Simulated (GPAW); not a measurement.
Planning a run of GPAW 26.7.0 on RbCl (Pm-3m). The input:

```python
import json
import numpy as np
from gpaw.mpi import world
from gpaw.response.g0w0 import G0W0

gw = G0W0('full.gpw',
    filename='gw',
    kpts=[0, 7],
    bands=(6, 10),
    ecut=120,
    nbands=182,
    integrate_gamma='WS',
    frequencies={'type': 'nonlinear', 'domega0': 0.1, 'omega2': 15.0},
    eta=0.1,
    nblocksmax=True)
gw.calculate()
res = {mode: {k: v for k, v in r.items() if k != 'sigma_eskwn'}
       for mode, r in gw.all_results.items()}

if world.rank == 0:
    with open('result.json', 'w') as f:
        json.dump(res, f, default=lambda x: x.tolist())
```

```sh
mpirun -n 4 gpaw python run.py
```

The stored states that it reads are on a 4×4×4 mesh. Symmetry: Pm-3m, No. 221, cubic system. The conventional cell has a = 3.936 Å, b = 3.936 Å, c = 3.936 Å, α = 90.00°, β = 90.00°, γ = 90.00°. Nearest to Rb lie 8 Cl at 3.41 Å. Nearest to Cl lie 8 Rb at 3.41 Å. Farther neighbours and most contacts between anions are not listed.

Question: Estimate wall time and host memory on 4 MPI ranks of Arm Neoverse V1, shared host.

It took 1.8 min; on shared hardware allow 55 s to 3.7 min. Peak host memory was 1.8 GiB.

The screening grows as filled bands × empty bands × pairs of k points, times the square of the screening basis for the matrix.

[Paths, hosts, dates, memory and timing lines, banners, echoed tables and standing remarks are left out of the program output.]

[Logs are printed without paths, hosts, clocks, repeated set-up lines and the standing remarks that a program may print on its own settings, such as how far it seeks lower states.]

[Runs of the session that timed out or met a known fault of the program may be left out.]

[Hosts, paths, dates, database ids (printed as entryN), source tags and the programs' standing remarks are cut or masked in the printed files.]
